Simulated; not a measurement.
**The energy per atom of Fe8N (I4/mmm)**

Wanted: Fe8N (I4/mmm) at rest, in the settings of the defect cells.

Method: plane-wave PAW DFT, r2SCAN; relaxation of a reference phase for chemical potentials; PAW set soft_1.

**1. The starting structure**

The structure is tetragonal, space group I4/mmm (No. 139). The conventional cell has a = 5.708 Å, b = 5.708 Å, c = 6.186 Å, α = 90.00°, β = 90.00°, γ = 90.00°. Nearest to Fe lie 8 Fe at 2.54 Å. Nearest to Fe lie 1 N at 1.85 Å. Fe has 1 N at 1.95 Å nearest. Nearest to N lie 6 Fe at 1.85 to 1.95 Å. Farther neighbours and most contacts between anions are not listed.

**2. Reference phase**

Lattice and positions are set free, within the symmetry that the program keeps.

Input file r2scan/input.yaml:

```yaml
crystal:
  lattice:
    - [-2.8541898, 2.8541898, 3.0929361]
    - [2.8541898, -2.8541898, 3.0929361]
    - [2.8541898, 2.8541898, -3.0929361]
  atoms:
    - { symbol: Fe, position: [0.25, 0.75, 0.5], spin: 4.0 }
    - { symbol: Fe, position: [0.29861277, 0.29861277, 0.0], spin: 4.0 }
    - { symbol: Fe, position: [0.70138723, 0.70138723, 0.0], spin: 4.0 }
    - { symbol: Fe, position: [0.24106817, 0.24106817, 0.48213635], spin: 4.0 }
    - { symbol: Fe, position: [0.24106817, 0.75893183, 1.0], spin: 4.0 }
    - { symbol: Fe, position: [0.75893183, 0.24106817, 1.0], spin: 4.0 }
    - { symbol: Fe, position: [0.75893183, 0.75893183, 0.51786365], spin: 4.0 }
    - { symbol: Fe, position: [0.75, 0.25, 0.5], spin: 4.0 }
    - { symbol: "N", position: [0.0, 0.0, 0.0] }
magnetization:
  spin_polarized: true
basis:
  ecutwfc: 500
  xc_grid: 2
hamiltonian:
  xc: r2scan
  pseudopotentials: { kind: paw, paw: { folder: soft_1 } }
kpoints:
  mp_grid: { grid: [10, 10, 10] }
scf:
  occupations: { method: fermi_dirac, width: 0.05 }
  max_iter: 150
output:
  forces: true
  stress: true
relax:
  f_tol: 0.01
  max_steps: 60
  cell: {}
checkpoint:
  write: "../r2scan.run"
  compress: false
  write_wavefunctions: false
  write_every: 100000
```

Started as:

```bash
> dft run input.yaml --threads 4 --pin off --max-ram 6594MiB --backend cpu --events-out ev --progress --plain --runs-dir out
```

Numbers of over 12 decimals in the logs are rounded to 6 here.

The log of the run:

```text
[... repeated set-up lines and file paths are left out, and long positions are rounded to six places ...]
Engine: dft, aarch64-unknown-linux-gnu
Pseudopotentials: kind: paw
Pseudopotential: Fe, paw, valence charge 16, recommended cutoff 500 eV (meta_gga), soft_1/Fe.paw
Pseudopotential: N, paw, valence charge 5, recommended cutoff 500 eV (meta_gga), soft_1/N.paw
Functional definition: r2SCAN
  parameter k0 = 0.174
  parameter k1 = 0.065
  parameter a1 = 4.9479
  exchange = r2scan_x(k0 = k0, k1 = k1, a1 = a1)
  correlation = r2scan_c
Crystal: 9 atoms, lattice volume = 100.785 Å³
Basis set: ecut = 500 eV, 2587 PW (Γ), exchange–correlation on 80×80×80 points (8 copies of the dense FFT grid, shifted against one another)
Bands: 99, of which v1, the nominal top of the filled ones, is band 67 counted from 1 (66 counted from 0)
Symmetry: 16 space group operations
Space group: I4/mmm (ITA 139), of the structure as read, at distance tolerance 4.7e-5 Å
Magnetic group: BNS 139.531 (UNI 1191), of the structure as read, at distance tolerance 4.7e-5 Å
k-points: 102 of 1000
Non-local potential: Fe, projectors of the file, l = 0: 3, l = 1: 2, l = 2: 3, l = 3: 1
Non-local potential: N, projectors of the file, l = 0: 2, l = 1: 2, l = 2: 1
PAW form: soft (Blöchl's): semilocal exchange-correlation on the pseudo side does not see the compensation charge
PAW frozen core: Fe, regenerated for the run's functional (the file was generated under x = pbe(κ = 0.804, μ = 0.219515), c = pbe(β = 0.066725))
PAW frozen core: N, regenerated for the run's functional (the file was generated under x = pbe(κ = 0.804, μ = 0.219515), c = pbe(β = 0.066725))
PAW one-centre angular grid: Fe, 590 points (default); XC on 160 Gauss nodes
PAW one-centre angular grid: N, 302 points (default); XC on 160 Gauss nodes
Initial density: superposition of atomic densities (chi_scale 0.1, normalization cell, long waves kept (reshape's long-wave potential 0.04 eV rms))
Starting moments: Σ|m| = 32 μB on 8 of 9 sites
Initial wavefunctions: pseudopotential atomic-orbital guess
Functional: x = r2scan, c = r2scan; τ floored in thin density (d = 2e-4 eV/Å³)
SCF iter   1: F=—  HF=-36264.161772 eV  |F-HF|=—  |Δ(HF+E_count)|=         —  Δρ=6.38e-2 (↑6.38e-2 ↓4.08e-2)  dr2=4.69e0  dr2_τ=1.17e-1  dr2_m=1.70e0  M=25.116 μB ∫|m|=26.227 μB  β_m=1.00  ethr=3.10e-3  ⟨swp⟩=6.0  Hψ=69584  notcnv=0  defer=28
Mixer restart at iter 1: flushing history
preconditioner: auto → Kerker (q_TF=auto, 2.857 Å⁻¹)  [metal: Δε(μ)=0.002 eV  Ē_g=11.426 eV  σ=0.050 eV  W_gap=0.01  n_scr=42 (ndim 8)  ℏωp=30.7 eV  f_vac=0.000  D(μ)=5.51/eV (n_scr^D=54)]
spin=Collinear: Kerker preconditioning applied to the charge; magnetization (m = ρ↑ − ρ↓) channel mixes plain (no charge-response kernel on spin).
SCF iter   2: F=—  HF=-36266.697788 eV  |F-HF|=—  |Δ(HF+E_count)|=    2.54e0  Δρ=1.92e-2 (↑1.65e-2 ↓1.92e-2)  dr2=1.94e0  dr2_τ=1.08e-2  dr2_m=4.37e-2  M=23.895 μB ∫|m|=26.046 μB  β_m=1.00  ethr=3.10e-3  ⟨swp⟩=2.4  Hψ=35308  notcnv=0  defer=2752  κ⁻¹=1.0e0(r=1)
SCF iter   3: F=—  HF=-36269.016899 eV  |F-HF|=—  |Δ(HF+E_count)|=    2.32e0  Δρ=1.47e-2 (↑1.18e-2 ↓1.47e-2)  dr2=1.12e0  dr2_τ=4.33e-3  dr2_m=3.41e-2  M=23.190 μB ∫|m|=25.639 μB  β_m=1.00  ethr=1.46e-3  ⟨swp⟩=2.0  Hψ=23911  notcnv=0  defer=2757  κ⁻¹=9.1e-2(r=2)
SCF iter   4: F=—  HF=-36270.850498 eV  |F-HF|=—  |Δ(HF+E_count)|=    1.83e0  Δρ=1.39e-2 (↑8.14e-3 ↓1.39e-2)  dr2=6.50e-1  dr2_τ=3.69e-3  dr2_m=3.88e-2  M=22.568 μB ∫|m|=24.983 μB  β_m=1.00  ethr=8.40e-4  ⟨swp⟩=2.5  Hψ=27191  notcnv=0  defer=2871  κ⁻¹=1.2e-2(r=3)
SCF iter   5: F=—  HF=-36272.297961 eV  |F-HF|=—  |Δ(HF+E_count)|=    1.45e0  Δρ=5.92e-3 (↑5.41e-3 ↓5.92e-3)  dr2=1.25e-1  dr2_τ=5.41e-4  dr2_m=5.44e-3  M=21.337 μB ∫|m|=23.512 μB  β_m=1.00  ethr=4.89e-4  ⟨swp⟩=3.0  Hψ=35458  notcnv=0  defer=2885  κ⁻¹=9.7e-4(r=4)
SCF iter   6: F=—  HF=-36272.429710 eV  |F-HF|=—  |Δ(HF+E_count)|=         —  Δρ=4.97e-3 (↑2.93e-3 ↓4.97e-3)  dr2=4.96e-2  dr2_τ=4.34e-4  dr2_m=5.94e-3  M=21.063 μB ∫|m|=23.217 μB  β_m=1.00  ethr=9.37e-5  ⟨swp⟩=3.3  Hψ=35206  notcnv=0  defer=2951
Mixer restart at iter 6: flushing history
SCF iter   7: F=—  HF=-36272.452349 eV  |F-HF|=—  |Δ(HF+E_count)|=   2.26e-2  Δρ=2.89e-3 (↑2.37e-3 ↓2.89e-3)  dr2=3.28e-2  dr2_τ=1.34e-4  dr2_m=4.41e-4  M=21.054 μB ∫|m|=23.197 μB  β_m=1.00  ethr=3.73e-5  ⟨swp⟩=2.0  Hψ=23641  notcnv=0  defer=2951  κ⁻¹=1.0e0(r=1)
SCF iter   8: F=—  HF=-36272.481568 eV  |F-HF|=—  |Δ(HF+E_count)|=   2.92e-2  Δρ=1.48e-3 (↑1.48e-3 ↓1.35e-3)  dr2=9.09e-3  dr2_τ=4.77e-5  dr2_m=7.60e-5  M=21.032 μB ∫|m|=23.159 μB  β_m=1.00  ethr=2.47e-5  ⟨swp⟩=2.4  Hψ=36273  notcnv=0  defer=2951  κ⁻¹=1.4e-1(r=2)
SCF iter   9: F=—  HF=-36272.488967 eV  |F-HF|=—  |Δ(HF+E_count)|=   7.40e-3  Δρ=9.61e-4 (↑8.09e-4 ↓9.61e-4)  dr2=2.18e-3  dr2_τ=2.97e-5  dr2_m=3.14e-5  M=21.014 μB ∫|m|=23.130 μB  β_m=1.00  ethr=6.84e-6  ⟨swp⟩=2.0  Hψ=36494  notcnv=0  defer=2951  κ⁻¹=5.6e-3(r=3)
SCF iter  10: F=—  HF=-36272.489842 eV  |F-HF|=—  |Δ(HF+E_count)|=   8.75e-4  Δρ=3.94e-4 (↑3.02e-4 ↓3.94e-4)  dr2=4.29e-4  dr2_τ=7.32e-6  dr2_m=1.83e-5  M=21.016 μB ∫|m|=23.138 μB  β_m=1.00  ethr=1.64e-6  ⟨swp⟩=2.0  Hψ=36962  notcnv=0  defer=2951  κ⁻¹=2.5e-3(r=4)
SCF iter  11: F=—  HF=-36272.490012 eV  |F-HF|=—  |Δ(HF+E_count)|=   1.70e-4  Δρ=2.56e-4 (↑2.15e-4 ↓2.56e-4)  dr2=3.05e-4  dr2_τ=1.28e-6  dr2_m=2.25e-6  M=21.016 μB ∫|m|=23.139 μB  β_m=1.00  ethr=3.22e-7  ⟨swp⟩=2.5  Hψ=32879  notcnv=0  defer=2951  κ⁻¹=1.3e-3(r=5)
SCF iter  12: F=—  HF=-36272.490023 eV  |F-HF|=—  |Δ(HF+E_count)|=   1.13e-5  Δρ=1.87e-4 (↑1.79e-4 ↓1.87e-4)  dr2=1.95e-4  dr2_τ=6.82e-7  dr2_m=4.06e-7  M=21.016 μB ∫|m|=23.139 μB  β_m=1.00  ethr=2.29e-7  ⟨swp⟩=1.0  Hψ=20196  notcnv=0  defer=2951  κ⁻¹=6.5e-4(r=6)
SCF iter  13: F=—  HF=-36272.490016 eV  |F-HF|=—  |Δ(HF+E_count)|=   7.04e-6  Δρ=9.34e-5 (↑6.76e-5 ↓9.34e-5)  dr2=1.51e-5  dr2_τ=1.73e-7  dr2_m=8.72e-7  M=21.014 μB ∫|m|=23.135 μB  β_m=1.00  ethr=1.46e-7  ⟨swp⟩=2.0  Hψ=33578  notcnv=0  defer=2951  κ⁻¹=1.2e-5(r=7)
SCF iter  14: F=—  HF=-36272.490027 eV  |F-HF|=—  |Δ(HF+E_count)|=   1.12e-5  Δρ=5.20e-5 (↑4.94e-5 ↓5.20e-5)  dr2=6.71e-6  dr2_τ=7.62e-8  dr2_m=1.15e-7  M=21.014 μB ∫|m|=23.135 μB  β_m=1.00  ethr=1.13e-8  ⟨swp⟩=1.5  Hψ=20451  notcnv=0  defer=2951  κ⁻¹=1.0e-5(r=8)
SCF iter  15: F=—  HF=-36272.490041 eV  |F-HF|=—  |Δ(HF+E_count)|=   1.39e-5  Δρ=5.33e-5 (↑2.35e-5 ↓5.33e-5)  dr2=5.35e-6  dr2_τ=2.94e-8  dr2_m=2.89e-7  M=21.015 μB ∫|m|=23.136 μB  β_m=1.00  ethr=5.04e-9  ⟨swp⟩=2.0  Hψ=33582  notcnv=0  defer=2951  κ⁻¹=1.5e-5(r=8)
SCF iter  16: F=—  HF=-36272.490041 eV  |F-HF|=—  |Δ(HF+E_count)|=   2.07e-7  Δρ=2.14e-5 (↑1.43e-5 ↓2.14e-5)  dr2=8.39e-7  dr2_τ=8.43e-9  dr2_m=4.48e-8  M=21.015 μB ∫|m|=23.136 μB  β_m=1.00  ethr=4.02e-9  ⟨swp⟩=1.7  Hψ=24537  notcnv=0  defer=2951  κ⁻¹=7.5e-6(r=8)
SCF iter  17: F=—  HF=-36272.490042 eV  |F-HF|=—  |Δ(HF+E_count)|=   4.07e-7  Δρ=8.81e-6 (↑8.81e-6 ↓7.67e-6)  dr2=1.18e-7  dr2_τ=2.37e-9  dr2_m=5.97e-9  M=21.015 μB ∫|m|=23.136 μB  β_m=1.00  ethr=6.31e-10  ⟨swp⟩=2.0  Hψ=32973  notcnv=0  defer=2951  κ⁻¹=1.4e-5(r=8)
SCF iter  18: F=—  HF=-36272.490042 eV  |F-HF|=—  |Δ(HF+E_count)|=   2.20e-7  Δρ=4.13e-6 (↑3.10e-6 ↓4.13e-6)  dr2=2.46e-8  dr2_τ=4.28e-10  dr2_m=2.02e-9  M=21.015 μB ∫|m|=23.136 μB  β_m=1.00  ethr=8.89e-11  ⟨swp⟩=2.0  Hψ=33185  notcnv=0  defer=2951  κ⁻¹=2.7e-5(r=8)
SCF iter  19: F=-36272.490042 eV  HF=-36272.490042 eV  |F-HF|=1.45e-8  |Δ(HF+E_count)|=   5.29e-8  Δρ=5.06e-6 (↑2.20e-6 ↓5.06e-6)  dr2=4.77e-8  dr2_τ=2.87e-10  dr2_m=2.84e-9  M=21.015 μB ∫|m|=23.136 μB  ethr=1.85e-11  ⟨swp⟩=2.0  Hψ=60820  notcnv=0
SCF 1 converged in 19 iterations: F = -36272.490042 eV  dr2 = 4.77e-8
  greatest PAW one-centre occupation: 1.002 electrons in one spin orbital (limit 2), on the Fe atom at site 7 (counted from 0), in its partial waves of l = 1
relax step   1: F+E_penalty+E_count = -36272.49004206 eV  Δ(F+E_penalty+E_count) = +0.000e0 eV  max|allowed force component| = 1.000e-1 eV/Å  Δτ_max = 0.0000 Å  P = +0.313 GPa  Ω = 100.785 Å³  (19 SCF iters, dr2 threshold 1.00e-7 eV, accepted)
[... the SCF cycles and remarks between the steps are left out from here to the last step ...]
relax step   2: F+E_penalty+E_count = -36272.49041932 eV  Δ(F+E_penalty+E_count) = -3.773e-4 eV  max|allowed force component| = 6.242e-2 eV/Å  Δτ_max = 0.0012 Å  P = +0.091 GPa  Ω = 100.900 Å³  energy of the carried Pulay correction = -1.409e-4 eV  (9 SCF iters, dr2 threshold 6.80e-7 eV, accepted)
relax step   3: F+E_penalty+E_count = -36272.49068561 eV  Δ(F+E_penalty+E_count) = -2.663e-4 eV  max|allowed force component| = 6.301e-3 eV/Å  Δτ_max = 0.0024 Å  P = -0.013 GPa  Ω = 100.949 Å³  energy of the carried Pulay correction = -1.998e-4 eV  (12 SCF iters, dr2 threshold 2.44e-7 eV, accepted)
Initial wavefunctions: pseudopotential atomic-orbital guess (no wavefunctions were taken with the density)
iter 1 solved again at ethr=1.93e-8 eV; its pass at ethr=3.10e-3 eV (dr2=2.57e-5 eV) is discarded
SCF iter   1: F=—  HF=-36272.490688 eV  |F-HF|=—  |Δ(HF+E_count)|=         —  Δρ=1.33e-4 (↑1.33e-4 ↓8.72e-5)  dr2=2.52e-6  dr2_τ=1.51e-8  dr2_m=5.89e-7  M=21.014 μB ∫|m|=23.146 μB  β_m=1.00  ethr=1.93e-8  ⟨swp⟩=3.9  Hψ=133650  notcnv=0
SCF iter   2: F=—  HF=-36272.490807 eV  |F-HF|=—  |Δ(HF+E_count)|=   1.19e-4  Δρ=7.65e-5 (↑7.65e-5 ↓7.54e-5)  dr2=7.44e-7  dr2_τ=1.72e-6  dr2_m=1.33e-8  M=21.014 μB ∫|m|=23.146 μB  β_m=1.00  ethr=1.89e-9  ⟨swp⟩=2.0  Hψ=27355  notcnv=0  κ⁻¹=1.0e0(r=1)
SCF iter   3: F=—  HF=-36272.490840 eV  |F-HF|=—  |Δ(HF+E_count)|=   3.24e-5  Δρ=6.05e-5 (↑6.05e-5 ↓6.05e-5)  dr2=3.39e-7  dr2_τ=1.10e-6  dr2_m=8.82e-10  M=21.014 μB ∫|m|=23.146 μB  β_m=1.00  ethr=5.60e-10  ⟨swp⟩=2.3  Hψ=27470  notcnv=0  κ⁻¹=1.2e-2(r=2)
SCF iter   4: F=—  HF=-36272.490893 eV  |F-HF|=—  |Δ(HF+E_count)|=   5.36e-5  Δρ=1.89e-5 (↑1.89e-5 ↓1.88e-5)  dr2=4.15e-8  dr2_τ=1.05e-7  dr2_m=7.12e-10  M=21.014 μB ∫|m|=23.147 μB  β_m=1.00  ethr=2.55e-10  ⟨swp⟩=2.0  Hψ=29748  notcnv=0  κ⁻¹=4.3e-3(r=3)
SCF iter   5: F=—  HF=-36272.490899 eV  |F-HF|=—  |Δ(HF+E_count)|=   5.71e-6  Δρ=2.15e-6 (↑1.94e-6 ↓2.15e-6)  dr2=6.86e-9  dr2_τ=2.69e-10  dr2_m=7.91e-11  M=21.014 μB ∫|m|=23.147 μB  β_m=1.00  ethr=3.12e-11  ⟨swp⟩=2.0  Hψ=30593  notcnv=0  κ⁻¹=1.3e-3(r=4)
SCF iter   6: F=—  HF=-36272.490899 eV  |F-HF|=—  |Δ(HF+E_count)|=   6.60e-9  Δρ=6.95e-7 (↑6.27e-7 ↓6.95e-7)  dr2=9.25e-10  dr2_τ=2.55e-11  dr2_m=6.79e-12  M=21.014 μB ∫|m|=23.147 μB  β_m=1.00  ethr=5.16e-12  ⟨swp⟩=2.0  Hψ=32775  notcnv=0  κ⁻¹=4.1e-5(r=5)
SCF iter   7: F=—  HF=-36272.490899 eV  |F-HF|=—  |Δ(HF+E_count)|=  7.49e-10  Δρ=6.21e-7 (↑5.49e-7 ↓6.21e-7)  dr2=6.02e-10  dr2_τ=4.12e-11  dr2_m=6.28e-12  M=21.014 μB ∫|m|=23.147 μB  β_m=1.00  ethr=1.00e-12  ⟨swp⟩=1.0  Hψ=20198  notcnv=0  κ⁻¹=1.7e-5(r=6)
SCF iter   8: F=—  HF=-36272.490899 eV  |F-HF|=—  |Δ(HF+E_count)|=   3.64e-9  Δρ=2.28e-7 (↑1.69e-7 ↓2.28e-7)  dr2=9.82e-11  dr2_τ=2.66e-12  dr2_m=3.46e-12  M=21.014 μB ∫|m|=23.147 μB  β_m=1.00  ethr=1.00e-12  ⟨swp⟩=2.0  Hψ=30407  notcnv=0  κ⁻¹=1.7e-6(r=7)
SCF iter   9: F=—  HF=-36272.490899 eV  |F-HF|=—  |Δ(HF+E_count)|=  3.27e-10  Δρ=1.16e-7 (↑9.01e-8 ↓1.16e-7)  dr2=3.57e-11  dr2_τ=2.37e-13  dr2_m=6.66e-13  M=21.014 μB ∫|m|=23.147 μB  β_m=1.00  ethr=1.00e-12  ⟨swp⟩=1.0  Hψ=20196  notcnv=0  κ⁻¹=7.3e-7(r=8)
SCF iter  10: F=—  HF=-36272.490899 eV  |F-HF|=—  |Δ(HF+E_count)|=  3.64e-11  Δρ=8.19e-8 (↑5.53e-8 ↓8.19e-8)  dr2=1.97e-11  dr2_τ=7.82e-14  dr2_m=4.01e-13  M=21.014 μB ∫|m|=23.147 μB  β_m=1.00  ethr=1.00e-12  ⟨swp⟩=1.0  Hψ=20196  notcnv=0  κ⁻¹=9.3e-7(r=8)
SCF iter  11: F=—  HF=-36272.490899 eV  |F-HF|=—  |Δ(HF+E_count)|=  2.91e-11  Δρ=4.04e-8 (↑3.29e-8 ↓4.04e-8)  dr2=4.94e-12  dr2_τ=3.44e-14  dr2_m=2.03e-13  M=21.014 μB ∫|m|=23.147 μB  β_m=1.00  ethr=1.00e-12  ⟨swp⟩=1.0  Hψ=20196  notcnv=0  κ⁻¹=3.6e-7(r=8)
SCF iter  12: F=—  HF=-36272.490899 eV  |F-HF|=—  |Δ(HF+E_count)|=  2.91e-11  Δρ=2.22e-8 (↑2.22e-8 ↓2.10e-8)  dr2=1.70e-12  dr2_τ=1.32e-14  dr2_m=2.98e-14  M=21.014 μB ∫|m|=23.147 μB  β_m=1.00  ethr=1.00e-12  ⟨swp⟩=1.0  Hψ=20196  notcnv=0  κ⁻¹=1.2e-6(r=8)
SCF iter  13: F=-36272.490899 eV  HF=-36272.490899 eV  |F-HF|=7.28e-12  |Δ(HF+E_count)|=  7.28e-12  Δρ=3.15e-8 (↑1.33e-8 ↓3.15e-8)  dr2=1.95e-12  dr2_τ=1.06e-14  dr2_m=1.34e-13  M=21.014 μB ∫|m|=23.147 μB  ethr=1.00e-12  ⟨swp⟩=2.0  Hψ=48099  notcnv=0
SCF 4 converged in 13 iterations: F = -36272.490899 eV  dr2 = 1.95e-12
relax step   4: F+E_penalty+E_count = -36272.49089909 eV  Δ(F+E_penalty+E_count) = -2.135e-4 eV  max|allowed force component| = 6.168e-3 eV/Å  Δτ_max = 0.0000 Å  P = -0.011 GPa  Ω = 100.949 Å³  stress off target by 1.22e-2 GPa  SCF on the basis re-selected at this cell (its energy is not comparable with the rows above)  (13 SCF iters)
basis re-selected at this cell: Δ(F+E_penalty+E_count) = -2.135e-4 eV, ΔP = +0.002 GPa vs the last step (what re-selecting the basis moved, of the pressure what is left beyond the Pulay correction that the steps carried, after the strain that the cell walked [...]
SCF converged after 13 iterations
Stability not checked: this state was not tested for a lower state beside it, because the mixer in use, unlike msr1, does not test its closes by its own steps (another_mixer; see scf.mixing.algorithm and scf.lower_state_search)
Magnetization: 21.0142 μB (77.0071 up, 55.9929 down)
Absolute magnetization: 23.1511 μB (∫|ρ↑−ρ↓|, with the PAW one-centre terms)
Spin contamination: 0.7451 ħ² per cell (⟨S²⟩ above its minimum at these occupations)
Per-site moments (μB) at R_I (Å): [(3.017334, 1.049713), (2.392316, 0.759739), (2.392316, 0.759739), [... 6 left out ...]
Free energy (F): -36272.490899 eV
Harris-Foulkes:  -36272.490899 eV  (|F-HF|=7.28e-12)
Internal energy: -36272.464074 eV  (E = F + TS)
E sigma→0 (E₀):  -36272.477486 eV
Entropy (-TS):   -0.026825 eV (-2.981 meV/atom)
Fermi energy:    17.446427 eV
--- Per-component energies (eV) ---
  E_band       = -2008.060824
  E_kinetic    = 2760.860203
  E_local      = -17777.951775  (includes V_loc(G=0)·N_el)
  E_nonlocal   = 2381.768266
  E_hartree    = 7334.303721
  E_xc         = -900.775780
  E_vxc        = -1332.786683  (∫ρ·V_xc dr)
  E_paw        = -11286.512498  (= ΣΔE_a)
  E_vpaw       = -2802.904077  (= ΣTr[D̂ρ^β])
  E_aug_tail   = -0.008748  (compensation charges beyond the density's cutoff)
  E_vtau       = 94.354451  (kinetic-family band-sum trace: ∫τ·v_τ [+ j·A + Jᵃ·Aᵃ] dr)
  E_ewald      = -18781.802106
  E_core_change = -2.345357  (= ΣΔE_core)
  E_smearing   = -0.026825  (= −TS)
  E_closure    = -0.000000  (closes the sum)
  Σ components = -36272.490899   (vs F -36272.490899, Δ=0.00e0)
--- Forces (eV/Å), atoms counted from 1 ---
  atom   1  Fe     0.00000000    -0.00000000     0.00000000
  atom   2  Fe    -0.00000000    -0.00000000    -0.00616770
  atom   3  Fe     0.00000000     0.00000000     0.00616770
  atom   4  Fe     0.00272490     0.00272490     0.00000000
  atom   5  Fe    -0.00272490     0.00272490     0.00000000
  atom   6  Fe     0.00272490    -0.00272490     0.00000000
  atom   7  Fe    -0.00272490    -0.00272490     0.00000000
  atom   8  Fe     0.00000000    -0.00000000     0.00000000
  atom   9  N     -0.00000000    -0.00000000     0.00000000
  max |Σ_I F_I| component: 8.67e-18 eV/Å
--- Stress (GPa, compression-positive) ---
       -0.010792       0.000000       0.000000
        0.000000      -0.010792      -0.000000
        0.000000       0.000000      -0.012181
  P = ⅓ Tr σ = -0.0113 GPa (-0.113 kbar)
--- Relaxed structure (3 steps of the walk, 3 accepted, 1 SCFs on fresh bases) ---
  F+E_penalty+E_count = -36272.49089909 eV   max|allowed force component| = 6.168e-3 eV/Å   (the final SCF, on the basis selected at the relaxed cell)
  cell:  # Å, volume = 100.9486 Å³
    - [-2.857907, 2.857907, 3.089898]
    - [2.857907, -2.857907, 3.089898]
    - [2.857907, 2.857907, -3.089898]
  atoms:
    - { symbol: Fe, position: [0.25, 0.750000, 0.500000] }
    - { symbol: Fe, position: [0.298034, 0.298034, 0] }
    - { symbol: Fe, position: [0.701966, 0.701966, 0] }
    - { symbol: Fe, position: [0.241157, 0.241157, 0.482313] }
    - { symbol: Fe, position: [0.241157, 0.758843, 1.000000] }
    - { symbol: Fe, position: [0.758843, 0.241157, 1.000000] }
    - { symbol: Fe, position: [0.758843, 0.758843, 0.517687] }
    - { symbol: Fe, position: [0.750000, 0.25, 0.500000] }
    - { symbol: N, position: [0, 0, 0] }
```

Run time: 5.2 min. Hardware: 4 threads of Arm Neoverse V2, shared host; peak memory 2 GiB.

The steps of the relaxation:

```csv
step,energy less that of the first step (eV),largest force component (eV/Å),pressure (GPa),volume (Å³)
1,0.0000,0.1000,0.31,100.79
2,-0.0004,0.0624,0.09,100.90
3,-0.0006,0.0063,-0.01,100.95
4*,-0.0009,0.0062,-0.01,100.95
```

Relaxation steps marked * repeat the geometry before them on a plane-wave basis chosen anew for their cell, so energy and pressure can jump there.

Forces are held to the 16 operations that the run works with; a distortion that breaks them can't arise in this run.

```csv
"conventional cell, symmetrised",before,after,change
a (Å),5.708,5.716,+0.1 %
b (Å),5.708,5.716,+0.1 %
c (Å),6.186,6.180,-0.1 %
volume (Å³/atom),11.20,11.22,+0.2 %
```

Final coordinates:

```xyz
9
Lattice="-2.8579 2.8579 3.0899 2.8579 -2.8579 3.0899 2.8579 2.8579 -3.0899" Properties=species:S:1:pos:R:3 pbc="T T T"
Fe    2.8579    0.0000    1.5449
Fe    0.0000    0.0000    1.8418
Fe    0.0000    0.0000    4.3380
Fe    1.3784    1.3784    0.0000
Fe    4.3374    1.3784    0.0000
Fe    1.3784    4.3374    0.0000
Fe    1.4795    1.4795    3.0899
Fe    0.0000    2.8579    1.5449
N     0.0000    0.0000    0.0000
```

This step gave:

```
total moment                          : 21.01 μB
integral of the absolute spin density : 23.15 μB
spin contamination                    : 0.7451
energy per atom on the program's zero : -4030.2753 eV
```

Site moment by atom:

```csv
atom,site moment (μB)
Fe1,3.02
Fe2,2.39
Fe3,2.39
Fe4,2.55
Fe5,2.55
Fe6,2.55
Fe7,2.55
Fe8,3.02
N9,-0.04
```

**3. What came out**

* formation energy from Fe (bcc) and N (N2 molecule): -0.062 eV/atom
* volume per atom, start and end: 11.20 and 11.22 Å³
* cell vectors at the end, lengths: 5.088, 5.088, 5.088 Å
* total moment per atom: 2.33 μB

**Reading.** The cell grew by 0.2 % in volume. The energy per atom is on the program's own zero and has a meaning only in differences between runs alike. One magnetic start was tried, so a lower magnetic order may exist.

[Logs are printed without paths, hosts, clocks, repeated set-up lines and the standing remarks that a program may print on its own settings, such as how far it seeks lower states.]

[Elemental Th, Pa, Ac and Ra were run at their measured lattice, without relaxation.]

[Hosts, paths, dates, database ids (printed as entryN), source tags and the programs' standing remarks are cut or masked in the printed files.]
